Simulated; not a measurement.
# LaCr2Si2C: parallel and opposed starts, part 2 of 2

A self-consistent run ends on one state, which hangs on the start. Several orders of LaCr2Si2C are therefore started and their energies compared.

Plane-wave spin-polarised DFT; first run at PBEsol; each input names its own settings.

So far. Step 5 (Order 4, typed as antiferro q=(0,1/2,0) +−+−): The run ends non-magnetic by the rule used here (no moment over 0.15 μB; the largest is 0.000), 2.31 meV an atom above the first run in free energy.

In doubt: warnings of the run leave room for a lower electronic state (step 6), so energies may not be the lowest and differences between runs may mislead.

## (6) Order 5, typed as antiferro q=(0,0,1/2) +−−+

Level of this step: PBEsol; plane-wave spin-polarised DFT, collinear, default PAW files, self-consistent single point.

The density is converged from the given moments; the state reached depends on that start.

This order needs a doubled cell of 12 atoms.

The input, input.yaml:

```yaml
crystal:
  lattice:
    - [4.02072533, 0.0, 0.0]
    - [0.0, 4.02072533, 0.0]
    - [0.0, 0.0, 11.11804596]
  atoms:
    - { symbol: La, position: [0.0, 0.0, 0.0] }
    - { symbol: La, position: [0.0, 0.0, 0.5] }
    - { symbol: Cr, position: [0.0, 0.5, 0.25], spin: 2.5 }
    - { symbol: Cr, position: [0.0, 0.5, 0.75], spin: -2.5 }
    - { symbol: Cr, position: [0.5, 0.0, 0.25], spin: -2.5 }
    - { symbol: Cr, position: [0.5, 0.0, 0.75], spin: 2.5 }
    - { symbol: Si, position: [0.5, 0.5, 0.387651495] }
    - { symbol: Si, position: [0.5, 0.5, 0.887651495] }
    - { symbol: Si, position: [0.5, 0.5, 0.112348505] }
    - { symbol: Si, position: [0.5, 0.5, 0.612348505] }
    - { symbol: C, position: [0.0, 0.0, 0.25] }
    - { symbol: C, position: [0.0, 0.0, 0.75] }
magnetization:
  spin_polarized: true
kpoints:
  mp_grid: { grid: [10, 10, 4] }
hamiltonian:
  xc: pbesol
scf:
  occupations: { method: fermi_dirac, width: 0.15 }
  lower_state_search: "off"
checkpoint:
  write: ground.run
  compress: false
  write_wavefunctions: false
  write_every: 100000
```

Run with:

```sh
$ dft run input.yaml --threads 4 --pin off --max-ram 8192MiB --backend cpu --events-out ev --progress --plain --runs-dir out
```

Numbers of over 12 decimals in the logs are rounded to 6 here.

What it wrote:

```text
[...]
Crystal: 12 atoms, lattice volume = 179.737 Å³
Basis set: ecut = 420 eV, 3533 PW (Γ)
Bands: 71, of which v1, the nominal top of the filled ones, is band 51 counted from 1 (50 counted from 0)
Symmetry: 16 space group operations
[...]
k-points: 63 of 400
[...]
Starting moments: Σ|m| = 10 μB on 4 of 12 sites
[...]
Free energy (F): -28704.492623 eV
[...]
Internal energy: -28703.727211 eV  (E = F + TS)
E sigma→0 (E₀):  -28704.109917 eV
Entropy (-TS):   -0.765413 eV (-63.784 meV/atom)
Fermi energy:    13.424395 eV
[...]
[key lines of the parts left out:]
SCF converged after 28 iterations
Magnetization: -0.0002 μB (50.9999 up, 51.0001 down)
```

It took 1.7 min on 4 threads of Arm Neoverse V1, shared host; peak memory 1.4 GiB.

The run ends non-magnetic by the rule used here (no moment over 0.15 μB; the largest is 0.000), 2.32 meV an atom above the first run in free energy.

## (7) Start 6: antiferro q=(0,1/2,1/2) +−+−

The cell is doubled to 12 atoms to hold this order.

This run holds the same structure in another cell (b 4.021 → 8.041 Å, c 11.118 → 6.861 Å, α 90.0 → 54.1°).

input.yaml, the sections that differ from step 6:

```yaml
crystal:
  lattice:
    - [4.02072533, 0.0, 0.0]
    - [0.0, 8.04145066, 0.0]
    - [0.0, 4.02072533, 5.55902298]
  atoms:
    - { symbol: La, position: [0.0, 0.0, 0.0] }
    - { symbol: La, position: [0.0, 0.5, 0.0] }
    - { symbol: Cr, position: [0.0, 0.0, 0.5], spin: 2.5 }
    - { symbol: Cr, position: [0.0, 0.5, 0.5], spin: -2.5 }
    - { symbol: Cr, position: [0.5, 0.75, 0.5], spin: 2.5 }
    - { symbol: Cr, position: [0.5, 0.25, 0.5], spin: -2.5 }
    - { symbol: Si, position: [0.5, 0.862348505, 0.77530299] }
    - { symbol: Si, position: [0.5, 0.362348505, 0.77530299] }
    - { symbol: Si, position: [0.5, 0.137651495, 0.22469701] }
    - { symbol: Si, position: [0.5, 0.637651495, 0.22469701] }
    - { symbol: C, position: [0.0, 0.75, 0.5] }
    - { symbol: C, position: [0.0, 0.25, 0.5] }
kpoints:
  mp_grid: { grid: [9, 7, 7] }
# magnetization, hamiltonian, scf, checkpoint: as in step 6
```

What it wrote:

```text
[...]
Crystal: 12 atoms, lattice volume = 179.737 Å³
Basis set: ecut = 420 eV, 3527 PW (Γ)
Bands: 71, of which v1, the nominal top of the filled ones, is band 51 counted from 1 (50 counted from 0)
Symmetry: 4 space group operations
[...]
k-points: 80 of 441 (time reversal used)
[...]
Starting moments: Σ|m| = 10 μB on 4 of 12 sites
[...]
Free energy (F): -28704.492583 eV
[...]
Internal energy: -28703.726845 eV  (E = F + TS)
E sigma→0 (E₀):  -28704.109714 eV
Entropy (-TS):   -0.765739 eV (-63.812 meV/atom)
Fermi energy:    13.424738 eV
[...]
[key lines of the parts left out:]
SCF converged after 29 iterations
Magnetization: 0.0000 μB (51.0000 up, 51.0000 down)
```

Wall time 1.8 min (4 threads); peak memory 1.4 GiB; 7.1 min of CPU time.

The run ends non-magnetic by the rule used here (no moment over 0.15 μB; the largest is 0.000), 2.32 meV an atom above the first run in free energy.

## (8) Ranking

Lowest of the starts tried; no proof of the ground state; «order kept» is no where a typed moment turned over or fell under 0.15 μB. Ranking, by row:

```csv
typed order,final state,order kept,energy over the lowest (meV an atom),energy (meV a magnetic atom),largest moment (μB),net moment (μB a cell),atoms
"antiferro q=(0,0,1/2) +-+-",antiferromagnetic,yes,0,0,0.747,0,12
ferro ++,ferromagnetic,yes,0.837,2.512,0.682,1.476,6
antiferro +-,non-magnetic,no,3.151,9.452,0,0,6
"antiferro q=(0,1/2,0) +-+-",non-magnetic,no,3.151,9.452,0,0,12
"antiferro q=(0,0,1/2) +--+",non-magnetic,no,3.155,9.465,0,0,12
"antiferro q=(0,1/2,1/2) +-+-",non-magnetic,no,3.158,9.475,0,0,12
```

## (9) Outcome

| Property | Result |
| --- | --- |
| lowest state found | antiferromagnetic (typed antiferro q=(0,0,1/2) +−+−) |
| largest site moment in that state | 0.747 μB |
| net moment a cell in that state | 0 μB |
| next state | ferromagnetic, 2.51 meV a magnetic atom higher |

**Reading.** Of the runs that finished, the antiferromagnetic state from the start «antiferro q=(0,0,1/2) +−+−» lies lowest, with moments up to 0.747 μB, 2.5 meV a magnetic atom below the next, a ferromagnetic state. 4 of 6 starts lost or turned typed moments, so their energies belong to the state reached, not the one typed. These are free energies at a smearing of 0.15 eV; extrapolated to zero width the step to the next state is 4.94 meV a magnetic atom.

To bear in mind: The k meshes of the cells are not all equivalent, which blurs small differences. Only free energies at a smearing of 0.15 eV are compared; with states at the Fermi level the differences shift at zero width. Only 3 distinct collinear end states were compared; further patterns, canted and longer-period orders are not in the ranking. The cell is a computed entry of a database, at its computed volume; whether it is the phase that this substance takes at low temperature was not checked, so the results belong to this structure alone. The program's own search for lower states was off in the run that this rests on.

[Logs and program files are shortened in this print: banners, set-up blocks, solver, clock and traceback lines can be left out without a mark of their own.]

[Logs are printed without paths, hosts, clocks, repeated set-up lines and the standing remarks that a program may print on its own settings, such as how far it seeks lower states.]

[Hosts, paths, dates, database ids (printed as entryN), source tags and the programs' standing remarks are cut or masked in the printed files.]

[Where a cell is said to come from a database of computed structures, the database is the Materials Project.]
